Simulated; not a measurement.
# Ce (Fm-3m, 1 atom in the cell): phonons and vibrational spectra

Wanted: phonon frequencies of Ce (Fm-3m, 1 atom in the cell) and what follows from them.

Method: DFT PBEsol, scalar-relativistic, plane waves, PAW.

Most raw output is cut from this account.

## Step 1: Set-up

Symmetry: Fm-3m, No. 225, cubic system. The conventional cell has a = 5.161 Å, b = 5.161 Å, c = 5.161 Å, α = 90.00°, β = 90.00°, γ = 90.00°. Ce has 12 Ce at 3.65 Å nearest.

## Step 2: Rough relaxation

The start is far from rest, so a relaxation with loose tolerances brings it close first.

File input.yaml:

```yaml
crystal:
  lattice:
    - [0.0, 2.5806, 2.5806]
    - [2.5806, 0.0, 2.5806]
    - [2.5806, 2.5806, 0.0]
  atoms:
    - { symbol: Ce, position: [0.0, 0.0, 0.0] }
kpoints:
  mp_grid: { grid: [6, 6, 6] }
hamiltonian:
  xc: pbesol
scf:
  occupations: { method: gaussian, width: 0.1 }
output:
  forces: true
  stress: true
  eigenvalues: true
relax:
  adjacent_minimum: "off"
  f_tol: 0.05
  max_steps: 80
  cell: { stress_tol: 0.5 }
```

Run with:

```bash
dft run input.yaml --threads 4 --pin off --max-ram 14336MiB --backend cpu --events-out ev --progress --plain --runs-dir out
```

Elapsed: 1.3 s, on 4 threads of Arm Neoverse V2, shared host; peak memory 0.28 GiB.

This run has no spin polarisation, although Ce can carry a moment.

Step by step:

| step | energy less that of the first step (eV) | largest force component (eV/Å) | pressure (GPa) | volume (Å³) |
| --- | --- | --- | --- | --- |
| 1 | 0.0000 | 0.0000 | -8.88 | 34.37 |
| 2 | -0.2395 | 0.0000 | -6.81 | 29.59 |
| 3 | -0.3726 | 0.0000 | -2.41 | 25.27 |
| 4 | -0.3799 | 0.0000 | 1.50 | 23.40 |
| 5 | -0.3826 | 0.0000 | -0.16 | 24.09 |
| 6* | -0.3821 | 0.0000 | -0.17 | 24.09 |

Relaxation steps marked * repeat the geometry before them on a plane-wave basis chosen anew for their cell, so energy and pressure can jump there.

| conventional cell, symmetrised | before | after | change |
| --- | --- | --- | --- |
| a (Å) | 5.161 | 4.584 | -11.2 % |
| b (Å) | 5.161 | 4.584 | -11.2 % |
| c (Å) | 5.161 | 4.584 | -11.2 % |
| volume (Å³/atom) | 34.37 | 24.09 | -29.9 % |

The relaxed structure:

```cif
data_structure
_symmetry_space_group_name_H-M 'P 1'
_symmetry_Int_Tables_number 1
_cell_length_a 3.2416
_cell_length_b 3.2416
_cell_length_c 3.2416
_cell_angle_alpha 60.000
_cell_angle_beta 60.000
_cell_angle_gamma 60.000
_cell_volume 24.09
loop_
_atom_site_label
_atom_site_type_symbol
_atom_site_fract_x
_atom_site_fract_y
_atom_site_fract_z
_atom_site_occupancy
Ce1 Ce 0.00000 0.00000 0.00000 1
```

Numbers from this step:

```yaml
pressure: -0.1663 GPa
volume_per_atom: 24.09 Å³
gap_on_the_k_mesh: 0 eV
```

In this step the volume went from 34.37 to 24.09 Å³/atom.

## Step 3: Bringing the structure to rest

The cell and atoms are relaxed, since residual forces and stress would shift the frequencies.

input.yaml, the sections that differ from step 2:

```yaml
crystal:
  lattice:
    - [0.0, 2.2921728499, 2.2921728499]
    - [2.2921728499, 0.0, 2.2921728499]
    - [2.2921728499, 2.2921728499, 0.0]
  atoms:
    - { symbol: Ce, position: [0.0, 0.0, 0.0] }
kpoints:
  mp_grid: { grid: [16, 16, 16] }
relax:
  adjacent_minimum: "off"
  f_tol: 0.005
  max_steps: 80
  cell: { stress_tol: 0.05 }
# hamiltonian, scf, output: as in step 2
```

The job ended after 2.5 s (4 threads; peak memory 0.36 GiB; 8.7 s of CPU time).

Little changed from the start: no atom moved by 0.005 Å and no cell edge by 0.1 %.

This step gave:

```
pressure        : 0.003066 GPa
volume per atom : 24.05 Å³
```

In this step the volume went from 24.09 to 24.05 Å³/atom.

## Step 4: Relaxing to small forces for the phonons

Phonons need a cell at rest on their own settings, so the relaxation is repeated with tight tolerances on forces and stress on the k mesh and occupations of the first response run.

input.yaml, the sections that differ from step 3:

```yaml
crystal:
  lattice:
    - [0.0, 2.2909571276, 2.2909571276]
    - [2.2909571276, 0.0, 2.2909571276]
    - [2.2909571276, 2.2909571276, 0.0]
  atoms:
    - { symbol: Ce, position: [0.0, 0.0, 0.0] }
scf:
  occupations: { method: methfessel_paxton, width: 0.2 }
relax:
  adjacent_minimum: "off"
  f_tol: 0.001
  max_steps: 60
  cell: { stress_tol: 0.01 }
# kpoints, hamiltonian, output: as in step 3
```

Elapsed: 3 s, on 4 threads; peak memory 0.34 GiB; 11 s of CPU time.

Little changed from the start: no atom moved by 0.005 Å and no cell edge by 0.1 %.

This step gave:

```
pressure        : 0.006750 GPa
volume per atom : 24.00 Å³
```

The forces vanish by symmetry and the pressure is 0.007 GPa, within the tolerances set. The cell now holds 24.00 Å³/atom.

## Step 5: The dispersion

Stability and thermal properties need the whole zone. Linear response on a 4×4×4 q mesh gives force constants as far as a supercell of that size would.

File input.yaml:

```yaml
crystal:
  lattice:
    - [0.0, 2.2893756458, 2.2893756458]
    - [2.2893756458, 0.0, 2.2893756458]
    - [2.2893756458, 2.2893756458, 0.0]
  atoms:
    - { symbol: Ce, position: [0.0, 0.0, 0.0] }
kpoints:
  mp_grid: { grid: [16, 16, 16] }
hamiltonian:
  xc: pbesol
scf:
  occupations: { method: methfessel_paxton, width: 0.2 }
output:
  eigenvalues: true
phonons:
  method: dfpt
  qmesh: [4, 4, 4]
  temperatures: { t_max: 1000, t_step: 50 }
  qpath:
    path:
      - [[0.0, 0.0, 0.0], [0.5, 0.0, 0.5], [0.625, 0.25, 0.625]]
      - [[0.375, 0.375, 0.75], [0.0, 0.0, 0.0], [0.5, 0.5, 0.5], [0.5, 0.25, 0.75], [0.5, 0.0, 0.5]]
    npoints: 10
```

It took 3.5 min on 4 threads; peak memory 3.8 GiB; 13 min of CPU time.

This step gave:

* sum-rule residual before enforcement: 4.05e-6 eV/Å²
* lowest frequency on the path: 0 cm⁻¹
* highest frequency on the path or at a solved wavevector: 136.6 cm⁻¹
* mean frequency: 91.1 cm⁻¹
* Debye temperature (second moment): 177 K
* logarithmic mean frequency: 86.2 cm⁻¹
* lowest mode on the q mesh (acoustic modes at Γ apart): 39.97 cm⁻¹
* zero-point energy per atom: 16.94 meV
* heat capacity at 300 K: 24.51 J/(mol atoms K)
* vibrational entropy at 300 K: 47.19 J/(mol atoms K)

Frequencies (cm⁻¹) solved at each irreducible wavevector; negative means imaginary. Frequencies by wavevector, by row:

| q in reciprocal lattice units | star | mode 1 | mode 2 | mode 3 |
| --- | --- | --- | --- | --- |
| 0 0 0 | 1 | 0 | 0 | 0 |
| 0 0 0.25 | 8 | 44.8 | 44.8 | 102 |
| 0 0 -0.5 | 4 | 40 | 40 | 128.2 |
| 0 0.25 0.25 | 6 | 68 | 68 | 97.8 |
| 0 0.25 -0.5 | 24 | 66.9 | 102.9 | 131 |
| 0 0.25 -0.25 | 12 | 66.6 | 103.6 | 124.4 |
| 0 -0.5 -0.5 | 3 | 64.8 | 64.8 | 125.9 |
| 0.25 -0.5 -0.25 | 6 | 108.6 | 114.7 | 114.7 |

Interpolated from a 4×4×4 q mesh. Phonon branches along the path, in cm⁻¹:

| point | branch 1 | branch 2 | branch 3 |
| --- | --- | --- | --- |
| Γ | 0 | 0 | 0 |
| halfway | 68 | 68 | 98 |
| X | 65 | 65 | 126 |
| halfway | 66 | 89 | 127 |
| U | 68 | 121 | 127 |
| jump to K | 68 | 121 | 127 |
| halfway | 56 | 83 | 106 |
| Γ | 0 | 0 | 0 |
| halfway | 45 | 45 | 102 |
| L | 40 | 40 | 128 |
| halfway | 72 | 97 | 137 |
| W | 109 | 115 | 115 |
| halfway | 86 | 90 | 127 |
| X | 65 | 65 | 126 |

Tetrahedra on a 24×24×24 mesh, mean over bins of 2 cm-1. Interpolated from a 4×4×4 q mesh. Table of phonon density of states by wavenumber; read off at these points:

| wavenumber (cm⁻¹) | phonon density of states (1/cm⁻¹/cell) |
| --- | --- |
| 1.0 | 0 |
| 5.0 | 3.0e-5 |
| 11.0 | 2.5e-4 |
| 15.0 | 5.0e-4 |
| 19.0 | 8.5e-4 |
| 25.0 | 0.00156 |
| 29.0 | 0.00221 |
| 33.0 | 0.00298 |
| 39.0 | 0.00471 |
| 43.0 | 0.00905 |
| 47.0 | 0.0172 |
| 53.0 | 0.0226 |
| 57.0 | 0.0253 |
| 61.0 | 0.0285 |
| 67.0 | 0.0462 |
| 69.0 | 0.0628 |
| 71.0 | 0.0553 |
| 77.0 | 0.0362 |
| 81.0 | 0.0309 |
| 85.0 | 0.0280 |
| 91.0 | 0.0251 |
| 95.0 | 0.0245 |
| 99.0 | 0.0244 |
| 105.0 | 0.0244 |
| 109.0 | 0.0249 |
| 113.0 | 0.0256 |
| 119.0 | 0.0218 |
| 123.0 | 0.0279 |
| 127.0 | 0.0805 |
| 133.0 | 0.0440 |
| 137.0 | 0.00821 |

Second derivatives of the energy by pair, one row for each kind of neighbour of each atom listed. Each entry sums the pair over the periodic images of the supercell that the q mesh stands for, and in a polar crystal it holds the long-range dipole part too. Force constants by pair, by row:

| atom | neighbour | distance (Å) | third of the trace (eV/Å²) | along the pair's line (eV/Å²) |
| --- | --- | --- | --- | --- |
| Ce1 | itself | 0 | 4.694 | – |
| Ce1 | Ce | 3.238 | -0.3597 | -1.289 |
| Ce1 | Ce | 4.579 | -0.0388 | -0.0823 |
| Ce1 | Ce | 5.608 | 0.0385 | 0.1363 |
| Ce1 | Ce | 6.475 | -0.2285 | -0.4593 |
| Ce1 | Ce | 7.24 | 0.0225 | 0.0071 |

Harmonic thermodynamic functions per atom, from the density of states. Interpolated from a 4×4×4 q mesh. Thermodynamic functions, by row:

| T (K) | F_vib (meV/atom) | S (J/mol-atom/K) | C_V (J/mol-atom/K) |
| --- | --- | --- | --- |
| 0 | 16.94 | 0 | 0 |
| 50 | 15.51 | 8.618 | 14.61 |
| 100 | 7.55 | 21.42 | 21.46 |
| 200 | -23.7 | 37.34 | 23.99 |
| 300 | -67.83 | 47.19 | 24.51 |
| 400 | -120.6 | 54.27 | 24.7 |
| 500 | -179.8 | 59.79 | 24.79 |
| 600 | -244.2 | 64.32 | 24.83 |
| 700 | -312.9 | 68.15 | 24.86 |
| 800 | -385.3 | 71.47 | 24.88 |
| 900 | -460.9 | 74.4 | 24.89 |
| 1000 | -539.4 | 77.02 | 24.9 |

Harmonic mean-square displacement, third of the trace. Interpolated from a 4×4×4 q mesh. Mean square displacements, by row:

| T (K) | Ce1 U_eq (Å²) |
| --- | --- |
| 0 | 0.00149 |
| 100 | 0.00334 |
| 300 | 0.00929 |
| 600 | 0.01843 |

Symmetry leaves 8 wavevectors to solve. The lowest mode among them, the acoustic zeros apart, lies at q = (0, 0, -0.5) and is real, 40.0 cm⁻¹.

## Step 6: Results

| Property | Result |
| --- | --- |
| space group after relaxation (within 0.01 Å) | Fm-3m |
| volume per atom | 24.0 Å³ |
| electronic character | no gap on this mesh |
| lowest mode on the q mesh (acoustic modes at Γ apart) | 40.0 cm⁻¹ |
| highest frequency on the path or at a solved wavevector | 137 cm⁻¹ |
| zero-point energy per atom | 16.9 meV |
| heat capacity at 300 K | 24.5 J/(mol atoms K) |
| vibrational entropy at 300 K | 47.2 J/(mol atoms K) |
| Debye temperature (second moment) | 177 K |
| imaginary modes on the 4×4×4 q mesh | none |

The structure is a minimum as far as tested: no mode is imaginary at the 8 irreducible wavevectors of the 4×4×4 mesh, and the softest away from the acoustic zeros lies at 40 cm⁻¹. With no gap, or one that is small against the smearing, the frequencies hang on the k mesh and the smearing, most of all near Kohn anomalies. The phonon runs are without spin polarisation, although Ce often carries a moment. The 4f shell is treated without a U, so valence and screening may be off. Spin-orbit coupling is left out, which can matter for the heavy elements here. These are harmonic frequencies at zero temperature: anharmonic shifts, linewidths and thermal expansion are left out.

[Logs are printed without paths, hosts, clocks, repeated set-up lines and the standing remarks that a program may print on its own settings, such as how far it seeks lower states.]

[Hosts, paths, dates, database ids (printed as entryN), source tags and the programs' standing remarks are cut or masked in the printed files.]
